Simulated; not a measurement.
# In2S3: complex band structure, part 2 of 2

Wanted: the complex bands of In2S3 across its gap.

PBE DFT, plane waves, PAW files (the session's first sound run).

So far, gap on path (eV): step 2 (the bulk crystal and its band edges) 0.855; step 5 (band edges under strain, k-mesh 6×6×6, strain -0.04) 1.28; step 7 (band edges under strain, k-mesh 6×6×6, strain -0.02) 1.05.

### Step 8. Complex bands under strain, strain -0.02

This step: PBE DFT, plane waves, PAW files; complex bands by layer matching along the plane's normal.

input.yaml reads:

```yaml
crystal:
  lattice:
    - [5.4733048216, 0.0, 0.0]
    - [0.0, 3.88939068, 0.0]
    - [2.7366524108, 1.94469534, 5.9222997106]
  atoms:
    - { symbol: In, position: [0.1652594, 0.15688033, 0.68623934] }
    - { symbol: In, position: [0.85149874, 0.84311967, 0.31376066] }
    - { symbol: S, position: [0.89402006, 0.662563545, 0.67487291] }
    - { symbol: S, position: [0.56889297, 0.337436455, 0.32512709] }
    - { symbol: S, position: [0.27032784, 0.0, 0.0] }
kpoints:
  mp_grid: { grid: [6, 6, 6] }
scf:
  occupations: { method: fixed }
hamiltonian:
  xc: pbe
output:
  eigenvalues: true
  transmission:
    leads: [[0, 0]]
    kpoints: [[0.0, 0.0], [0.5, 0.0]]
    e_range: [-1.0, 2.05]
    de: 0.06
```

The run is started by

```console
dft run input.yaml --threads 2 --pin off --max-ram 4096MiB --backend cpu --events-out ev --progress --plain --runs-dir out
```

Run time: 49 s. Hardware: 2 threads of Arm Neoverse N1, shared host; peak memory 0.6 GiB; 95 s of CPU time.

Numbers from this step:

```yaml
level_to_which_the_leads_are_filled: 0.5271 eV from the Fermi level
decay_constant_at_the_filling_level_zone_centre: 0.1492 Å⁻¹
decay_constant_at_the_filling_level_slowest_listed_point: 0.1492 Å⁻¹
```

K parallel (0, 0); values up to 1.5 1/Å, a degenerate pair printed once or twice; energies at which all values exceed this have no row. Im kz of the slowest decaying states against energy, zero at the highest filled level on the SCF mesh:

```
energy (eV)  decay 1 (Å⁻¹)  decay 2 (Å⁻¹)  decay 3 (Å⁻¹)  decay 4 (Å⁻¹)
      -1.00          0.291          0.543          0.883           1.08
      -0.88          0.294          0.588          0.835           1.07
      -0.70         0.0897          0.115          0.298          0.653
      -0.52          0.123          0.223          0.300          0.650
      -0.40          0.137          0.271          0.300          0.572
      -0.28          0.147          0.300          0.312          0.478
      -0.10          0.157          0.204          0.299          0.364
       0.02          0.161          0.165          0.298          0.396
       0.08          0.161          0.296          0.297          0.411
       0.20          0.161          0.294          0.406          0.440
       0.32          0.158          0.292          0.464          0.468
       0.50          0.149          0.286          0.511          0.520
       0.68          0.132          0.279          0.557          0.557
       0.80          0.114          0.274          0.576          0.592
       0.92         0.0866          0.268          0.592          0.636
       1.10          0.258          0.613          0.738          0.878
       1.28          0.246          0.630          0.727          0.849
       1.40          0.237          0.640          0.719          0.828
       1.52          0.227          0.649          0.709          0.807
       1.70          0.209          0.661          0.692          0.776
       1.88          0.188          0.671          0.672          0.748
       2.00          0.171          0.654          0.680          0.731
```

K parallel (0.5, 0); values up to 1.5 1/Å, a degenerate pair printed once or twice; energies at which all values exceed this have no row. Im kz of the slowest decaying states against energy, zero at the highest filled level on the SCF mesh:

```
energy (eV)  decay 1 (Å⁻¹)  decay 2 (Å⁻¹)  decay 3 (Å⁻¹)  decay 4 (Å⁻¹)
      -1.00          0.336          0.360          0.626           1.34
      -0.88          0.340          0.388          0.619           1.33
      -0.76          0.344          0.408          0.607           1.32
      -0.64          0.347          0.424          0.590           1.31
      -0.52          0.349          0.437          0.563           1.30
      -0.40          0.351          0.446          0.519           1.29
      -0.28          0.352          0.406          0.453           1.27
      -0.16          0.353          0.457          0.461           1.26
      -0.04          0.354          0.460          0.539           1.25
       0.02          0.354          0.461          0.562           1.24
       0.08          0.354          0.461          0.579           1.24
       0.20          0.353          0.461          0.605           1.22
       0.32          0.352          0.458          0.624           1.21
       0.44          0.351          0.455          0.639           1.20
       0.56          0.350          0.450          0.650           1.18
       0.68          0.347          0.444          0.659           1.17
       0.80          0.345          0.436          0.666           1.15
       0.92          0.342          0.426          0.672           1.14
       1.04          0.339          0.415          0.676           1.13
       1.16          0.336          0.401          0.679           1.11
       1.28          0.332          0.385          0.682           1.10
       1.40          0.328          0.366          0.683           1.08
       1.52          0.324          0.344          0.684           1.06
       1.64          0.316          0.320          0.683           1.05
       1.76          0.280          0.317          0.682           1.03
       1.88          0.231          0.314          0.681           1.02
       2.00          0.152          0.313          0.679          0.998
```

At the listed wavevectors the last open channel is at -0.04 eV and the next at +1.10 eV on the grid. At +0.50 eV, the grid energy nearest the filling level (the middle of the gap on the SCF mesh), the slowest state at the listed wavevectors decays with κ = 0.149 Å⁻¹, its amplitude falling by e over 6.7 Å; the first such run, plane (010), gave 0.135 Å⁻¹.

### Step 9. Band edges under strain, k-mesh 6×6×6, strain 0.02

This step: PBE DFT, plane waves, PAW files.

The edges again under strain +0.02, with the ions at fixed fractions.

input.yaml reads:

```yaml
crystal:
  lattice:
    - [5.6967050184, 0.0, 0.0]
    - [0.0, 4.04814132, 0.0]
    - [2.8483525092, 2.02407066, 6.1640262294]
  atoms:
    - { symbol: In, position: [0.1652594, 0.15688033, 0.68623934] }
    - { symbol: In, position: [0.85149874, 0.84311967, 0.31376066] }
    - { symbol: S, position: [0.89402006, 0.662563545, 0.67487291] }
    - { symbol: S, position: [0.56889297, 0.337436455, 0.32512709] }
    - { symbol: S, position: [0.27032784, 0.0, 0.0] }
kpoints:
  mp_grid: { grid: [6, 6, 6] }
  band_path: { path: [VBM, CBM], npoints: 30 }
scf:
  occupations: { method: fixed }
hamiltonian:
  xc: pbe
output:
  eigenvalues: true
```

Run time: 52 s. Hardware: 2 threads; peak memory 0.41 GiB.

The searched edges give 0.678 eV, as on the mesh.

For the gap on path, step 5 gave 1.28 eV; this run, with strain 0.02, gives 0.678 eV. That is -99.9 meV per 1 % of strain between these two points.

### Step 10. Complex bands under strain, strain 0.02

This step: PBE DFT, plane waves, PAW files; complex bands by layer matching along the plane's normal.

Edit input.yaml of step 9 so:

```diff
@@ -13,3 +13,2 @@
   mp_grid: { grid: [6, 6, 6] }
-  band_path: { path: [VBM, CBM], npoints: 30 }
 scf:
@@ -20 +19,6 @@
   eigenvalues: true
+  transmission:
+    leads: [[0, 0]]
+    kpoints: [[0.0, 0.0], [0.5, 0.0]]
+    e_range: [-1.0, 1.68]
+    de: 0.05
```

The job ended after 58 s (2 threads; peak memory 0.65 GiB; 1.9 min of CPU time).

K parallel (0, 0); values up to 1.5 1/Å, a degenerate pair printed once or twice; energies at which all values exceed this have no row. Table of Im kz of the slowest decaying states by energy, zero at the highest filled level on the SCF mesh:

```
energy (eV)  decay 1 (Å⁻¹)  decay 2 (Å⁻¹)  decay 3 (Å⁻¹)  decay 4 (Å⁻¹)
      -1.00          0.290          0.560          0.866           1.08
      -0.85         0.0415          0.295          0.622          0.804
      -0.75         0.0832          0.111          0.298          0.662
      -0.60          0.115          0.219          0.302          0.681
      -0.45          0.133          0.289          0.304          0.596
      -0.35          0.141          0.305          0.327          0.532
      -0.20          0.148          0.305          0.378          0.404
      -0.05          0.149          0.304          0.424          0.839
       0.00         0.0114          0.149          0.304          0.439
       0.05          0.147          0.253          0.303          0.454
       0.20          0.139          0.301          0.415          0.498
       0.30          0.130          0.299          0.466          0.529
       0.45          0.109          0.295          0.517          0.582
       0.60         0.0678          0.290          0.553          0.662
       0.70          0.286          0.571          0.725          0.878
       0.85          0.280          0.595          0.718          0.877
       1.00          0.272          0.614          0.710          0.875
       1.10          0.267          0.625          0.704          0.869
       1.25          0.257          0.640          0.693          0.852
       1.40          0.247          0.653          0.679          0.835
       1.50          0.239          0.661          0.669          0.825
       1.65          0.226          0.651          0.672          0.808
```

At the listed wavevectors the last open channel is at -0.05 eV and the next at +0.70 eV on the grid. At +0.35 eV, the grid energy nearest the filling level (the middle of the gap on the SCF mesh), the slowest state at the listed wavevectors decays with κ = 0.124 Å⁻¹, its amplitude falling by e over 8.0 Å; the first such run, plane (010), gave 0.135 Å⁻¹.

### Step 11. Band edges under strain, k-mesh 6×6×6, strain 0.04

This step: PBE DFT, plane waves, PAW files.

The edges again under strain +0.04, with the ions at fixed fractions.

input.yaml reads:

```yaml
crystal:
  lattice:
    - [5.8084051168, 0.0, 0.0]
    - [0.0, 4.12751664, 0.0]
    - [2.9042025584, 2.06375832, 6.2848894888]
  atoms:
    - { symbol: In, position: [0.1652594, 0.15688033, 0.68623934] }
    - { symbol: In, position: [0.85149874, 0.84311967, 0.31376066] }
    - { symbol: S, position: [0.89402006, 0.662563545, 0.67487291] }
    - { symbol: S, position: [0.56889297, 0.337436455, 0.32512709] }
    - { symbol: S, position: [0.27032784, 0.0, 0.0] }
kpoints:
  mp_grid: { grid: [6, 6, 6] }
  band_path: { path: [VBM, CBM], npoints: 30 }
scf:
  occupations: { method: fixed }
hamiltonian:
  xc: pbe
output:
  eigenvalues: true
```

Run time: 54 s. Hardware: 2 threads; peak memory 0.42 GiB.

The searched edges give 0.524 eV, as on the mesh.

Between step 5 and this run (strain 0.04) the value for the gap on path moves from 1.28 eV to 0.524 eV. That is -94.2 meV per 1 % of strain between these two points.

### Step 12. The series together

Times are for 2 threads of Arm Neoverse N1, shared host. The runs compared:

```
no.  strain  gap on the k-mesh (eV)  time  memory (GiB)
  1   -0.04                   1.277  41 s          0.38
  2   -0.02                   1.054  44 s          0.39
  3    0.02                  0.6780  52 s          0.41
  4    0.04                  0.5240  54 s          0.42
```

### Step 13. Complex bands under strain, strain 0.04

This step: PBE DFT, plane waves, PAW files; complex bands by layer matching along the plane's normal.

Edit input.yaml of step 11 so:

```diff
@@ -13,3 +13,2 @@
   mp_grid: { grid: [6, 6, 6] }
-  band_path: { path: [VBM, CBM], npoints: 30 }
 scf:
@@ -20 +19,6 @@
   eigenvalues: true
+  transmission:
+    leads: [[0, 0]]
+    kpoints: [[0.0, 0.0], [0.5, 0.0]]
+    e_range: [-1.0, 1.52]
+    de: 0.05
```

Run time: 77 s. Hardware: 2 threads; peak memory 0.58 GiB.

At the listed wavevectors the last open channel is at -0.05 eV and the next at +0.55 eV on the grid. At +0.25 eV, the grid energy nearest the filling level (the middle of the gap on the SCF mesh), the slowest state at the listed wavevectors decays with κ = 0.117 Å⁻¹, its amplitude falling by e over 8.6 Å; the first such run, plane (010), gave 0.135 Å⁻¹.

### Step 14. Side by side

Times are for 2 threads of Arm Neoverse N1, shared host. The series side by side:

```
no.  strain  decay constant at the filling level, slowest listed point (Å⁻¹)  gap on the k-mesh (eV)  time  memory (GiB)
  1   -0.04                                                           0.1594                   1.277  43 s          0.58
  2   -0.02                                                           0.1492                   1.054  49 s           0.6
  3    0.02                                                           0.1244                  0.6780  58 s          0.65
  4    0.04                                                           0.1166                  0.5240  77 s          0.58
```

### Step 15. A check of the settings: scf.convergence.dr2_threshold = 1e-11

This step: PBE DFT, plane waves, PAW files; complex bands by layer matching along the plane's normal; changed: scf.convergence.dr2_threshold = 1e-11.

This run repeats an earlier one, its twin (the complex run, plane (010)), with one setting changed (scf.convergence.dr2_threshold; files written aside). It is meant to test whether the numerical route changes the result or only the time. Where the input is shown as a difference, that is against the step before, not the twin.

Edit input.yaml of step 13 so:

```diff
@@ -2,5 +2,5 @@
   lattice:
-    - [5.8084051168, 0.0, 0.0]
-    - [0.0, 4.12751664, 0.0]
-    - [2.9042025584, 2.06375832, 6.2848894888]
+    - [5.58500492, 0.0, 0.0]
+    - [0.0, 3.968766, 0.0]
+    - [2.79250246, 1.984383, 6.04316297]
   atoms:
@@ -15,2 +15,3 @@
   occupations: { method: fixed }
+  convergence: { dr2_threshold: 1.0e-11 }
 hamiltonian:
@@ -22,3 +23,3 @@
     kpoints: [[0.0, 0.0], [0.5, 0.0]]
-    e_range: [-1.0, 1.52]
-    de: 0.05
+    e_range: [-1.0, 1.85]
+    de: 0.06
```

The job ended after 55 s (2 threads; peak memory 0.61 GiB; 1.8 min of CPU time).

Numbers from this step:

```
free energy                                               : -13904.5150 eV
Fermi energy                                              : 5.254 eV
gap on the k-mesh                                         : 0.8544 eV
level to which the leads are filled                       : 0.4272 eV from the Fermi level
decay constant at the filling level, zone centre          : 0.1353 Å⁻¹
decay constant at the filling level, slowest listed point : 0.1353 Å⁻¹
```

K parallel (0, 0); values up to 1.5 1/Å, a degenerate pair printed once or twice; energies at which all values exceed this have no row. The Im kz of the slowest decaying states by energy, zero at the highest filled level on the SCF mesh:

```
energy (eV)  decay 1 (Å⁻¹)  decay 2 (Å⁻¹)  decay 3 (Å⁻¹)  decay 4 (Å⁻¹)
     -1.000          0.291          0.554          0.873           1.08
     -0.820         0.0545          0.296          0.624          0.797
     -0.580          0.116          0.214          0.301          0.676
     -0.400          0.138          0.291          0.303          0.567
     -0.220          0.150          0.303          0.351          0.420
      0.020          0.155          0.167          0.301          0.420
      0.200          0.152          0.298          0.409          0.468
      0.380          0.141          0.294          0.490          0.516
      0.620          0.110          0.286          0.551          0.590
      0.800         0.0568          0.279          0.581          0.685
      0.980          0.270          0.605          0.728          0.878
      1.220          0.255          0.630          0.713          0.865
      1.400          0.243          0.646          0.699          0.846
      1.580          0.227          0.660          0.681          0.824
      1.820          0.203          0.651          0.676          0.796
```

K parallel (0, 0). Table of Re kz of states that move upwards by energy, zero at the highest filled level on the SCF mesh:

```
energy (eV)  channel 1 (Å⁻¹)  channel 2 (Å⁻¹)
      -1.00           -0.222          -0.0864
      -0.94           -0.188          -0.0609
      -0.82          -0.0872                -
      -0.76                -                -
      -0.70                -                -
      -0.64                -                -
      -0.52                -                -
      -0.46                -                -
      -0.40                -                -
      -0.34                -                -
      -0.22                -                -
      -0.16                -                -
      -0.10                -                -
       0.02                -                -
       0.08                -                -
       0.14                -                -
       0.20                -                -
       0.32                -                -
       0.38                -                -
       0.44                -                -
       0.50                -                -
       0.62                -                -
       0.68                -                -
       0.74                -                -
       0.80                -                -
       0.92           0.0657                -
       0.98           0.0929                -
       1.04            0.116                -
       1.16            0.155                -
       1.22            0.174                -
       1.28            0.192                -
       1.34            0.210                -
       1.46            0.246                -
       1.52            0.264                -
       1.58            0.283                -
       1.64            0.302                -
       1.76            0.342                -
       1.82            0.364                -
```

K parallel (0.5, 0); values up to 1.5 1/Å, a degenerate pair printed once or twice; energies at which all values exceed this have no row. Table of Im kz of the slowest decaying states by energy, zero at the highest filled level on the SCF mesh:

```
energy (eV)  decay 1 (Å⁻¹)  decay 2 (Å⁻¹)  decay 3 (Å⁻¹)  decay 4 (Å⁻¹)
     -1.000          0.330          0.353          0.634           1.34
     -0.820          0.338          0.393          0.625           1.33
     -0.580          0.346          0.426          0.594           1.30
     -0.400          0.350          0.440          0.544           1.28
     -0.220          0.323          0.353          0.449           1.27
      0.020          0.354          0.454          0.561           1.24
      0.200          0.354          0.452          0.608           1.22
      0.380          0.352          0.447          0.636           1.20
      0.620          0.349          0.435          0.660           1.17
      0.800          0.346          0.421          0.672           1.15
      0.980          0.341          0.403          0.680           1.13
      1.220          0.335          0.368          0.686           1.10
      1.400          0.330          0.332          0.688           1.08
      1.580          0.279          0.325          0.689           1.05
      1.820          0.131          0.324          0.687           1.02
```

The least decay constant is 0.135 Å⁻¹ against 0.135 Å⁻¹ in the twin: no change within 1 %.

### Step 16. Results

```json
{
 "band gap": "0.855 eV",
 "least decay constant at mid-gap, normal to (010)": "0.135 Å⁻¹",
 "least decay constant on a mesh, normal to (010)": "0.136 Å⁻¹",
 "least decay constant, strain -0.04": "0.159 Å⁻¹",
 "least decay constant, strain -0.02": "0.149 Å⁻¹",
 "least decay constant, strain +0.02": "0.124 Å⁻¹",
 "least decay constant, strain +0.04": "0.117 Å⁻¹"
}
```

In words: With PBE, the slowest decay at the wavevectors tried is κ = 0.135 Å⁻¹, normal to (010). Through such a film the transmission near mid-gap falls as exp(−2κd), a factor of ten every 8.5 Å. A free electron under a barrier of half the gap would need a mass of 0.16 mₑ to decay at this rate. A semilocal functional narrows gaps, so real decay constants are likely larger.

[Logs are printed without paths, hosts, clocks, repeated set-up lines and the standing remarks that a program may print on its own settings, such as how far it seeks lower states.]

[Hosts, paths, dates, database ids (printed as entryN), source tags and the programs' standing remarks are cut or masked in the printed files.]
